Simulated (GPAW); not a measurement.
**CdS (Hawleyite): what the settings do to the optical spectrum**

How far do the settings move the optical read-outs of CdS (Hawleyite)?

Calculated with GPAW 26.7.0; DFT, PBE, plane-wave PAW (GPAW data sets), scalar-relativistic, RPA, optical limit.

## 1. The starting structure

Symmetry: F-43m, No. 216, cubic system. The conventional cell has a = 5.833 Å, b = 5.833 Å, c = 5.833 Å, α = 90.00°, β = 90.00°, γ = 90.00°. Nearest to Cd lie 4 S at 2.53 Å. Nearest to S lie 4 Cd at 2.53 Å. Farther neighbours and most contacts between anions are not listed.

As a file:

```cif
data_structure
_symmetry_space_group_name_H-M 'P 1'
_symmetry_Int_Tables_number 1
_cell_length_a 4.1246
_cell_length_b 4.1246
_cell_length_c 4.1246
_cell_angle_alpha 60.000
_cell_angle_beta 60.000
_cell_angle_gamma 60.000
_cell_volume 49.62
loop_
_atom_site_label
_atom_site_type_symbol
_atom_site_fract_x
_atom_site_fract_y
_atom_site_fract_z
_atom_site_occupancy
Cd1 Cd 0.00000 0.00000 0.00000 1
S2 S 0.75000 0.75000 0.75000 1
```

## 2. Dielectric function, RPA

Local fields let the induced charge screen the field inside the cell, which as a rule lowers ε, most along directions where the density is uneven.

File df.py:

```python
from gpaw.response.df import DielectricFunction

df = DielectricFunction('full.gpw', frequencies={'type': 'nonlinear', 'domega0': 0.03, 'omega2': 8},
                        ecut=50,
                        eta=0.15,
                        nbands=34,
                        txt='df.txt')
for direction in ['x']:
    df.get_dielectric_function(xc='RPA', direction=direction, filename=f'df_{direction}.csv')
```

On the command line:

```bash
> OMP_NUM_THREADS=1 python df.py
```

The program printed:

```text
Using integrator: PointIntegrator
NonLinearFrequencyDescriptor(from 0.000 to 48.339 eV, 461 points)
Nonperiodic BCs:  [False False False]
Using integrator: PointIntegrator
NonLinearFrequencyDescriptor(from 0.000 to 48.339 eV, 461 points)
Nonperiodic BCs:  [False False False]

Calculating chi0 body with:
    Ground state adapter containing:
    Number of spins: 1
    Number of kpoints: 1000
    Number of irreducible kpoints: 47
    Number of completely occupied states: 9
    Number of partially occupied states: 9

    Linear response parametrization:
    q_c: [0.0, 0.0, 0.0]
[...]
Calculating chi0 optical extensions with:
    Ground state adapter containing:
    Number of spins: 1
    Number of kpoints: 1000
    Number of irreducible kpoints: 47
    Number of completely occupied states: 9
    Number of partially occupied states: 9

    Linear response parametrization:
    Number of frequency points: 461
    Planewave cutoff: 50.0
    Number of bands: 34
    Number of planewaves: 51
    Broadening (eta): 0.15
Integrating chi0 head and wings.

Symmetries of q_c:
    Direct symmetries (Uq -> q): 24
    Indirect symmetries (TUq -> q): 24
In total 48 allowed symmetries.

47 groups of equivalent kpoints. 95.3% reduction.

Integral kind: spectral function wings
```

The job ended after 6.5 s (1 thread of Intel Xeon 6975P-C (Granite Rapids), shared host; peak memory 0.28 GiB).

Numbers from this step:

* electronic dielectric constant ε∞, mean over x, y and z (by symmetry where fewer were run): 5.934
* main peak of Im epsilon, first axis: 5.999 eV

The Im ε, E ∥ x has structure finer than the step of the table below, so its rows give means over 0.5 eV, whole bins alone (the curve runs from 0 to 14.0 eV). Peaks (eV: height): 1.84: 2.40, 3.85: 5.17, 4.24: 5.26, 6.02: 6.60, 7.67: 5.51.

Values under the direct gap are tails of Lorentzian lines. Table of Im ε, E ∥ x by photon energy; means over each step:

photon energy (eV), Im ε, E ∥ x and a bar:
```
      0.5       0.12 
      1.0       0.81 ###
      1.5       0.90 ####
      2.0       1.82 ########
      2.5       1.76 ########
      3.0       2.61 ############
      3.5       3.16 ###############
      4.0       4.62 ######################
      4.5       4.42 #####################
      5.0       4.30 ####################
      5.5       5.20 #########################
      6.0       6.34 ##############################
      6.5       5.00 ########################
      7.0       4.36 ####################
      7.5       5.11 ########################
      8.0       4.77 ######################
      8.5       4.13 ###################
      9.0       2.78 #############
      9.5       2.17 ##########
     10.0       1.68 ########
     10.5       1.54 #######
     11.0       1.45 ######
     11.5       1.47 #######
     12.0       1.29 ######
     12.5       1.19 #####
     13.0       1.04 ####
     13.5       0.87 ####
```

## 3. Scissors of 0.4 eV

A scissors shift moves all empty bands up rigidly, as a cheap stand-in for the quasiparticle correction.

Changes to df.py since step 2:

```diff
@@ -6,2 +6,3 @@
                         nbands=34,
+                        eshift=0.4,
                         txt='df.txt')
```

On the command line:

```bash
> OMP_NUM_THREADS=1 python df.py
```

The program printed:

```text
Using integrator: PointIntegrator
NonLinearFrequencyDescriptor(from 0.000 to 48.339 eV, 461 points)
Nonperiodic BCs:  [False False False]
Using integrator: PointIntegrator
NonLinearFrequencyDescriptor(from 0.000 to 48.339 eV, 461 points)
Nonperiodic BCs:  [False False False]

Calculating chi0 body with:
    Ground state adapter containing:
    Number of spins: 1
    Number of kpoints: 1000
    Number of irreducible kpoints: 47
    Number of completely occupied states: 9
    Number of partially occupied states: 9

    Linear response parametrization:
    q_c: [0.0, 0.0, 0.0]
[...]
Calculating chi0 optical extensions with:
    Ground state adapter containing:
    Number of spins: 1
    Number of kpoints: 1000
    Number of irreducible kpoints: 47
    Number of completely occupied states: 9
    Number of partially occupied states: 9

    Linear response parametrization:
    Number of frequency points: 461
    Planewave cutoff: 50.0
    Number of bands: 34
    Number of planewaves: 51
    Broadening (eta): 0.15
Integrating chi0 head and wings.

Symmetries of q_c:
    Direct symmetries (Uq -> q): 24
    Indirect symmetries (TUq -> q): 24
In total 48 allowed symmetries.

47 groups of equivalent kpoints. 95.3% reduction.

Integral kind: spectral function wings
```

Wall time 6.5 s (1 thread); peak memory 0.28 GiB.

Read-outs, printed or worked out from the files:

* electronic dielectric constant ε∞, mean over x, y and z (by symmetry where fewer were run): 5.497
* main peak of Im epsilon, first axis: 6.400 eV

The Im ε has structure finer than the step of the table below, so its rows give means over 0.5 eV, whole bins alone (the curve runs from 0 to 14.0 eV). Peaks (eV: height): base run 1.84: 2.40, 3.85: 5.17, 4.24: 5.26, 6.02: 6.60, 7.67: 5.51; scissors of 0.4 eV 2.24: 2.40, 4.24: 5.17, 4.65: 5.28, 6.39: 6.62, 8.03: 5.53.

The runs together. The Im ε by photon energy; means over each step:

```csv
photon energy (eV),base run,scissors of 0.4 eV
0.5,0.116,0.0525
1.0,0.809,0.185
1.5,0.897,0.922
2.0,1.82,1.19
2.5,1.76,1.70
3.0,2.61,1.94
3.5,3.16,2.74
4.0,4.62,3.55
4.5,4.42,4.67
5.0,4.30,4.10
5.5,5.20,4.55
6.0,6.34,5.53
6.5,5.00,6.23
7.0,4.36,4.68
7.5,5.11,4.49
8.0,4.77,5.19
8.5,4.13,4.68
9.0,2.78,3.88
9.5,2.17,2.63
10.0,1.68,2.06
10.5,1.54,1.65
11.0,1.45,1.53
11.5,1.47,1.44
12.0,1.29,1.50
12.5,1.19,1.24
13.0,1.04,1.20
13.5,0.868,0.992
```

ε∞ goes from 5.93 to 5.50 and the main peak goes from 6.00 to 6.40 eV, at about the same cost.

## 4. Scissors of 0.8 eV

The gap is opened by hand; the transitions move up and the static response falls.

Changes to df.py since step 3:

```diff
@@ -6,3 +6,3 @@
                         nbands=34,
-                        eshift=0.4,
+                        eshift=0.8,
                         txt='df.txt')
```

On the command line:

```bash
> OMP_NUM_THREADS=1 python df.py
```

The program printed:

```text
Using integrator: PointIntegrator
NonLinearFrequencyDescriptor(from 0.000 to 48.339 eV, 461 points)
Nonperiodic BCs:  [False False False]
Using integrator: PointIntegrator
NonLinearFrequencyDescriptor(from 0.000 to 48.339 eV, 461 points)
Nonperiodic BCs:  [False False False]

Calculating chi0 body with:
    Ground state adapter containing:
    Number of spins: 1
    Number of kpoints: 1000
    Number of irreducible kpoints: 47
    Number of completely occupied states: 9
    Number of partially occupied states: 9

    Linear response parametrization:
    q_c: [0.0, 0.0, 0.0]
[...]
Calculating chi0 optical extensions with:
    Ground state adapter containing:
    Number of spins: 1
    Number of kpoints: 1000
    Number of irreducible kpoints: 47
    Number of completely occupied states: 9
    Number of partially occupied states: 9

    Linear response parametrization:
    Number of frequency points: 461
    Planewave cutoff: 50.0
    Number of bands: 34
    Number of planewaves: 51
    Broadening (eta): 0.15
Integrating chi0 head and wings.

Symmetries of q_c:
    Direct symmetries (Uq -> q): 24
    Indirect symmetries (TUq -> q): 24
In total 48 allowed symmetries.

47 groups of equivalent kpoints. 95.3% reduction.

Integral kind: spectral function wings
```

Wall time 5.9 s (1 thread); peak memory 0.28 GiB.

This step gave:

```
electronic dielectric constant ε∞, mean over x, y and z (by symmetry where fewer were run) : 5.157
main peak of Im epsilon, first axis                                                        : 6.799 eV
```

The Im ε has structure finer than the step of the table below, so its rows give means over 0.5 eV, whole bins alone (the curve runs from 0 to 14.0 eV). Peaks (eV: height): base run 1.84: 2.40, 3.85: 5.17, 4.24: 5.26, 6.02: 6.60, 7.67: 5.51; scissors of 0.8 eV 2.62: 2.37, 4.65: 5.17, 5.08: 5.28, 6.82: 6.61, 8.45: 5.54.

The runs together. The Im ε by photon energy; means over each step:

```csv
photon energy (eV),base run,scissors of 0.8 eV
0.5,0.116,0.0319
1.0,0.809,0.0819
1.5,0.897,0.277
2.0,1.82,0.960
2.5,1.76,1.49
3.0,2.61,1.61
3.5,3.16,2.09
4.0,4.62,2.86
4.5,4.42,3.93
5.0,4.30,4.63
5.5,5.20,3.97
6.0,6.34,4.68
6.5,5.00,5.91
7.0,4.36,6.00
7.5,5.11,4.46
8.0,4.77,4.65
8.5,4.13,5.21
9.0,2.78,4.61
9.5,2.17,3.59
10.0,1.68,2.52
10.5,1.54,1.95
11.0,1.45,1.63
11.5,1.47,1.53
12.0,1.29,1.43
12.5,1.19,1.49
13.0,1.04,1.21
13.5,0.868,1.19
```

ε∞ goes from 5.93 to 5.16 and the main peak goes from 6.00 to 6.80 eV, at about the same cost.

## 5. Scissors of 1.2 eV

Changes to df.py since step 4:

```diff
@@ -6,3 +6,3 @@
                         nbands=34,
-                        eshift=0.8,
+                        eshift=1.2,
                         txt='df.txt')
```

On the command line:

```bash
> OMP_NUM_THREADS=1 python df.py
```

The program printed:

```text
Using integrator: PointIntegrator
NonLinearFrequencyDescriptor(from 0.000 to 48.339 eV, 461 points)
Nonperiodic BCs:  [False False False]
Using integrator: PointIntegrator
NonLinearFrequencyDescriptor(from 0.000 to 48.339 eV, 461 points)
Nonperiodic BCs:  [False False False]

Calculating chi0 body with:
    Ground state adapter containing:
    Number of spins: 1
    Number of kpoints: 1000
    Number of irreducible kpoints: 47
    Number of completely occupied states: 9
    Number of partially occupied states: 9

    Linear response parametrization:
    q_c: [0.0, 0.0, 0.0]
[...]
Calculating chi0 optical extensions with:
    Ground state adapter containing:
    Number of spins: 1
    Number of kpoints: 1000
    Number of irreducible kpoints: 47
    Number of completely occupied states: 9
    Number of partially occupied states: 9

    Linear response parametrization:
    Number of frequency points: 461
    Planewave cutoff: 50.0
    Number of bands: 34
    Number of planewaves: 51
    Broadening (eta): 0.15
Integrating chi0 head and wings.

Symmetries of q_c:
    Direct symmetries (Uq -> q): 24
    Indirect symmetries (TUq -> q): 24
In total 48 allowed symmetries.

47 groups of equivalent kpoints. 95.3% reduction.

Integral kind: spectral function wings
```

It took 7.3 s on 1 thread; peak memory 0.28 GiB.

Numbers from this step:

```
electronic dielectric constant ε∞, mean over x, y and z (by symmetry where fewer were run) : 4.878
main peak of Im epsilon, first axis                                                        : 7.201 eV
```

The Im ε has structure finer than the step of the table below, so its rows give means over 0.25 eV, whole bins alone (the curve runs from 0 to 14.0 eV). Peaks (eV: height): base run 1.840: 2.40, 3.850: 5.17, 4.245: 5.26, 6.021: 6.60, 7.670: 5.51; scissors of 1.2 eV 3.058: 2.38, 5.029: 5.13, 5.466: 5.29, 7.210: 6.63, 8.831: 5.55.

The runs together. The Im ε by photon energy; means over each step:

```csv
photon energy (eV),base run,scissors of 1.2 eV
0.25,0.0439,0.0106
0.50,0.107,0.0218
0.75,0.255,0.0346
1.00,0.863,0.0502
1.25,0.982,0.0712
1.50,0.715,0.103
1.75,1.81,0.166
2.00,1.73,0.352
2.25,1.57,1.06
2.50,1.76,0.873
2.75,2.19,0.843
3.00,2.62,2.02
3.25,2.89,1.64
3.50,2.91,1.61
3.75,4.37,1.80
4.00,4.35,2.33
4.25,4.95,2.71
4.50,4.47,2.96
4.75,3.61,3.01
5.00,4.37,4.70
5.25,4.80,4.29
5.50,5.05,4.98
5.75,6.18,4.35
6.00,6.48,3.65
6.25,5.88,4.58
6.50,4.92,4.76
6.75,4.28,5.33
7.00,4.36,6.32
7.25,4.69,6.44
7.50,5.13,5.72
7.75,5.24,4.82
8.00,4.72,4.21
8.25,4.56,4.48
8.50,4.19,4.76
8.75,3.38,5.29
9.00,2.71,5.15
9.25,2.46,4.72
9.50,2.20,4.58
9.75,1.84,4.10
10.00,1.67,3.26
10.25,1.61,2.69
10.50,1.55,2.44
10.75,1.48,2.17
11.00,1.49,1.81
11.25,1.36,1.68
11.50,1.49,1.62
11.75,1.48,1.56
12.00,1.28,1.51
12.25,1.16,1.48
12.50,1.21,1.39
12.75,1.16,1.54
13.00,1.04,1.46
13.25,0.907,1.27
13.50,0.851,1.19
13.75,0.902,1.23
```

ε∞ goes from 5.93 to 4.88 and the main peak goes from 6.00 to 7.20 eV, at about the same cost.

## 6. Scissors of 1.6 eV

Changes to df.py since step 5:

```diff
@@ -6,3 +6,3 @@
                         nbands=34,
-                        eshift=1.2,
+                        eshift=1.6,
                         txt='df.txt')
```

On the command line:

```bash
> OMP_NUM_THREADS=1 python df.py
```

The program printed:

```text
Using integrator: PointIntegrator
NonLinearFrequencyDescriptor(from 0.000 to 48.339 eV, 461 points)
Nonperiodic BCs:  [False False False]
Using integrator: PointIntegrator
NonLinearFrequencyDescriptor(from 0.000 to 48.339 eV, 461 points)
Nonperiodic BCs:  [False False False]

Calculating chi0 body with:
    Ground state adapter containing:
    Number of spins: 1
    Number of kpoints: 1000
    Number of irreducible kpoints: 47
    Number of completely occupied states: 9
    Number of partially occupied states: 9

    Linear response parametrization:
    q_c: [0.0, 0.0, 0.0]
[...]
Calculating chi0 optical extensions with:
    Ground state adapter containing:
    Number of spins: 1
    Number of kpoints: 1000
    Number of irreducible kpoints: 47
    Number of completely occupied states: 9
    Number of partially occupied states: 9

    Linear response parametrization:
    Number of frequency points: 461
    Planewave cutoff: 50.0
    Number of bands: 34
    Number of planewaves: 51
    Broadening (eta): 0.15
Integrating chi0 head and wings.

Symmetries of q_c:
    Direct symmetries (Uq -> q): 24
    Indirect symmetries (TUq -> q): 24
In total 48 allowed symmetries.

47 groups of equivalent kpoints. 95.3% reduction.

Integral kind: spectral function wings
```

The job ended after 7.8 s (1 thread; peak memory 0.28 GiB).

This step gave:

```
electronic dielectric constant ε∞, mean over x, y and z (by symmetry where fewer were run) : 4.643
main peak of Im epsilon, first axis                                                        : 7.601 eV
```

(Part 1 of 2 ends here.)

[Machine, clock and banner lines and Python warnings are left out of the logs.]

[Logs are printed without paths, hosts, clocks, repeated set-up lines and the standing remarks that a program may print on its own settings, such as how far it seeks lower states.]

[Hosts, paths, dates, database ids (printed as entryN), source tags and the programs' standing remarks are cut or masked in the printed files.]
